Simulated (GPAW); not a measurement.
**Second-order optical response of BN**

Wanted: χ(2) of BN below and across the gap. The cell comes from an older database entry, whose edges can differ from later determinations, mostly by under a per cent.

Calculated with GPAW 26.7.0; DFT, PBE, plane-wave PAW (GPAW data sets), scalar-relativistic, independent-particle second-harmonic generation.

The database entry behind the starting cell has ideal inner coordinates that were not refined, so it need not match the best structure at ambient conditions.

## 1. The starting structure

The structure is hexagonal, space group P6_3mc (No. 186). The conventional cell has a = 2.536 Å, b = 2.536 Å, c = 4.199 Å, α = 90.00°, β = 90.00°, γ = 120.00°. Nearest to N lie 4 B at 1.56 to 1.57 Å. Nearest to B lie 4 N at 1.56 to 1.57 Å. Farther neighbours and most contacts between anions are not listed.

As a file:

```
N B
1.0
     2.53600    0.00000    0.00000
    -1.26800    2.19624    0.00000
     0.00000    0.00000    4.19900
N B
2 2
Direct
  0.33333 0.66667 0.87500
  0.66667 0.33333 0.37500
  0.33333 0.66667 0.50000
  0.66667 0.33333 0.00000
```

## 2. Ground state

First the ground state: is it a metal or has it a gap?

This step: DFT, PBE, plane-wave PAW (GPAW data sets), scalar-relativistic, ground state (GPAW 26.7.0).

gs.py reads:

```python
from ase import Atoms
from ase.dft.bandgap import bandgap
from gpaw import GPAW, PW, FermiDirac

atoms = Atoms(['N', 'N', 'B', 'B'],
              cell=[[2.53600000, 0.00000000, 0.00000000],
                    [-1.26800000, 2.19624042, 0.00000000],
                    [0.00000000, 0.00000000, 4.19900000]],
              scaled_positions=[[0.33333333, 0.66666667, 0.87500000],
                                [0.66666667, 0.33333333, 0.37500000],
                                [0.33333333, 0.66666667, 0.50000000],
                                [0.66666667, 0.33333333, 0.00000000]],
              pbc=[True, True, True])
atoms.calc = GPAW(mode=PW(400), xc='PBE', kpts={'size': (10, 10, 5), 'gamma': True},
                  occupations=FermiDirac(0.05), maxiter=150, txt='gs.txt')
print('energy (eV)', atoms.get_potential_energy())
print('Fermi level (eV)', atoms.calc.get_fermi_level())
print('valence electrons', atoms.calc.get_number_of_electrons())
print('gap (eV)', bandgap(atoms.calc, output=None)[0])
print('direct gap (eV)', bandgap(atoms.calc, direct=True, output=None)[0])
atoms.calc.write('gs.gpw')
```

Launch:

```bash
> OMP_NUM_THREADS=1 python gs.py
```

Numbers of over 12 decimals in the logs are rounded to 6 here.

Output:

```text
__  _  _
 | _ |_)|_||  |
 |__||  | ||/\| - 26.7.0

Versions:
  Python: 3.12.14
  ASE:    3.29.0
  Numpy:  2.5.5
  Scipy:  1.18.1
  Libxc:  7.0.0

Input parameters:
  mode=PW(ecut=400.0),
  kpts=MonkhorstPack(size=(10, 10, 5), gamma=True),
  maxiter=150,
  occupations=Occupations(name='fermi-dirac', width=0.05, fixmagmom=False),
  xc=XC(name='PBE')

Diagonalizing LCAO Hamiltonian
Converting LCAO to pw mode

        N
[...]
|         12 |        21.150 |     0.000 |
|         13 |        22.533 |     0.000 |

Gap: 4.988 eV
Transition (v -> c):
  (s=0, k=0, n=7, [0.00, 0.00, 0.00]) -> (s=0, k=115, n=8, [0.40, 0.30, 0.00])
Direct/indirect transitions are different
Direct gap: 7.993 eV
Transition at: (s=0, k=28, n=7, [0.10, 0.00, 0.00])

--- standard output ---
energy (eV) -30.811072
Fermi level (eV) 13.425984
valence electrons 16.0
gap (eV) 4.988189
direct gap (eV) 7.993016
[key lines of the parts left out:]
Converged in 8 steps
Free energy:     -30.811072
dipole moment: (0.000000, 0.000000, -4.370620)  # |e|*Ang
```

The job ended after 12 s (1 thread of Arm Neoverse V2, shared host; peak memory 0.15 GiB).

This step gave:

| Item | Value |
| --- | --- |
| energy | -30.81 eV |
| Fermi energy | 13.43 eV |
| gap on the k-mesh | 4.988 eV |
| direct gap on the mesh | 7.993 eV |
| electrons | 16 |

There is a gap, 4.99 eV on this mesh (points off the mesh can give less).

## 3. Momentum matrix elements

First the matrix elements, on the mesh without point-group folding.

This step: DFT, PBE, plane-wave PAW (GPAW data sets), scalar-relativistic, bands at fixed density, momentum matrix elements (GPAW 26.7.0).

nlo.py reads:

```python
from ase.dft.bandgap import bandgap
from gpaw import GPAW, FermiDirac
from gpaw.nlopt.matrixel import make_nlodata

calc = GPAW('gs.gpw').fixed_density(kpts={'size': (12, 12, 6), 'gamma': True}, nbands=30, convergence={'bands': 24},
                                    occupations=FermiDirac(0.001), symmetry={'point_group': False, 'time_reversal': True}, txt='nlo.txt')
print('gap (eV)', bandgap(calc, output=None)[0])
print('direct gap (eV)', bandgap(calc, direct=True, output=None)[0])
print('top band over the Fermi level (eV)', min(calc.get_eigenvalues(kpt=k)[23] for k in range(len(calc.get_ibz_k_points()))) - calc.get_fermi_level())
calc.write('nlo.gpw', mode='all')
make_nlodata('nlo.gpw', ni=0, nf=24).write('mml.npz')
```

Launch:

```bash
> OMP_NUM_THREADS=1 python nlo.py
```

Output:

```text
Diagonalizing LCAO Hamiltonian
Converting LCAO to pw mode
convergence criteria:
- Maximum integral of absolute [eigenst]ate change: 4e-08 eV^2 / valence electron
maximum number of iterations: 150

SCF iterations
|iter     |      energy | eigst |  dens |
|iter:   1||             | +2.66 |       |
|iter:   2||             | +0.97 |       |
|iter:   3||             | -0.91 |       |
|iter:   4||             | -2.50 |       |
|iter:   5||             | -4.28 |       |
|iter:   6||             | -5.82 |       |
|iter:   7||             | -7.27 |       |
[...]
Versions:
  Python: 3.12.14
  ASE:    3.29.0
  Numpy:  2.5.5
  Scipy:  1.18.1
  Libxc:  7.0.0

Input parameters:
  mode=PW(ecut=400.0),
  convergence={'bands': 24},
  gpts=array([12, 12, 20]),
  kpts=MonkhorstPack(size=(12, 12, 6), gamma=True),
  maxiter=150,
  nbands=30,
  occupations=Occupations(name='fermi-dirac', width=0.001, fixmagmom=False),
  parallel={},
  symmetry=Symmetry(point_group=False),
  xc=XC(name='PBE')

--- standard output ---
gap (eV) 4.780509
direct gap (eV) 7.951797
top band over the Fermi level (eV) 25.584033
At least 0.02 GB of memory is required on master.
Calculating momentum matrix elements for spin channel 0.
9.499828s |----------------------------------------| Time: 4.767s
```

The job ended after 74 s (1 thread; peak memory 0.32 GiB).

This step gave:

```
direct gap on the mesh : 7.952 eV
```

## 4. Second-harmonic generation

χ(2) couples two photons to one and vanishes in a crystal with a centre of inversion.

This step: DFT, PBE, plane-wave PAW (GPAW data sets), scalar-relativistic, independent-particle second-harmonic generation (GPAW 26.7.0).

shg.py reads:

```python
import numpy as np
from gpaw.mpi import world
from gpaw.nlopt.basic import NLOData
from gpaw.nlopt.shg import get_shg

nlodata = NLOData.load('mml.npz', comm=world)
w = np.linspace(0.05, 6, 121)
for pol in ['xxz', 'zxx', 'zzz']:
    x = get_shg(nlodata, freqs=w, eta=0.05, pol=pol, eshift=1.0, gauge='lg', out_name=f'shg_{pol}.npy')
    np.savetxt(f'shg_{pol}.txt', np.c_[w, x[1].real * 1e12, x[1].imag * 1e12], fmt='%.5g', header='eV, Re and Im chi(2) in pm/V')
```

Launch:

```bash
> OMP_NUM_THREADS=1 python shg.py
```

Output:

```text

--- standard output ---
Calculating SHG spectrum (in 1 cores).
Calculation in the lg gauge for element xxz.
At least 68.98 MB of memory is required.
49.285427s |----------------------------------------| Time: 24.577s

Calculating SHG spectrum (in 1 cores).
Calculation in the lg gauge for element zxx.
At least 68.98 MB of memory is required.
49.666614s |----------------------------------------| Time: 24.784s

Calculating SHG spectrum (in 1 cores).
Calculation in the lg gauge for element zzz.
At least 68.98 MB of memory is required.
49.670148s |----------------------------------------| Time: 24.667s
```

It took 75 s on 1 thread; peak memory 0.11 GiB.

Numbers from this step:

```
largest chi(2) component at low energy : 4.185 pm/V
largest chi(2) at a resonance          : 109.9 pm/V
```

Sum at mesh points, not converged in k. Table of |χ(2)(−2ω;ω,ω)| by pump photon energy:

```
pump photon energy (eV)  xxz (pm/V)  zxx (pm/V)  zzz (pm/V)
                    0.2        2.01        2.43        4.19
                    0.4        2.02        2.44        4.21
                    0.6        2.04        2.46        4.25
                    0.8        2.06        2.49        4.31
                    1.0        2.09        2.53        4.38
                    1.2        2.13        2.58        4.47
                    1.4        2.18        2.64        4.57
                    1.6        2.24        2.71        4.71
                    1.8        2.31        2.79        4.86
                    2.0        2.39        2.89        5.04
                    2.2        2.49        3.01        5.26
                    2.4        2.60        3.14        5.51
                    2.6        2.73        3.31        5.81
                    2.8        2.88        3.50        6.17
                    3.0        3.06        3.73        6.58
                    3.2        3.27        4.00        7.08
                    3.4        3.51        4.33        7.69
                    3.6        3.80        4.74        8.42
                    3.8        4.14        5.27        9.33
                    4.0        4.54        5.95        10.5
                    4.2        4.98        6.91        11.9
                    4.4        5.38        8.37        13.4
                    4.6        5.31        13.0        17.4
                    4.8        9.15        12.0        26.0
                    5.0        12.7        17.6        45.1
                    5.2        26.4        20.7        46.3
                    5.4        30.5        41.0        78.2
                    5.6        23.6        52.0        53.7
                    5.8        37.0        25.6        58.3
                    6.0        34.3        37.4         110
```

## 5. Results

```
largest chi(2) component at low energy (second-harmonic generation, zzz, scissors 1 eV) : 4.19 pm/V
```

**Reading.** The largest component at low energy is 4.19 pm/V with a scissors shift of 1 eV; the highest resonance of the components run reaches 110 pm/V on the program's fine grid, a height that hangs on mesh and broadening. Heights and fine structure depend on the k-mesh and the broadening typed. These are independent-particle sums without local fields or excitons; the scissors shift is typed, and χ(2) falls as the gap grows. Second-order sums converge slowly in k, and this mesh is coarse, so single components can be off by a large factor. Besides steps told in other documents, this task had 2 runs with a known fault of program or setting; those not told in a step above aren't shown.

[Machine, clock and banner lines and Python warnings are left out of the logs.]

[Logs are printed without paths, hosts, clocks, repeated set-up lines and the standing remarks that a program may print on its own settings, such as how far it seeks lower states.]

[Hosts, paths, dates, database ids (printed as entryN), source tags and the programs' standing remarks are cut or masked in the printed files.]
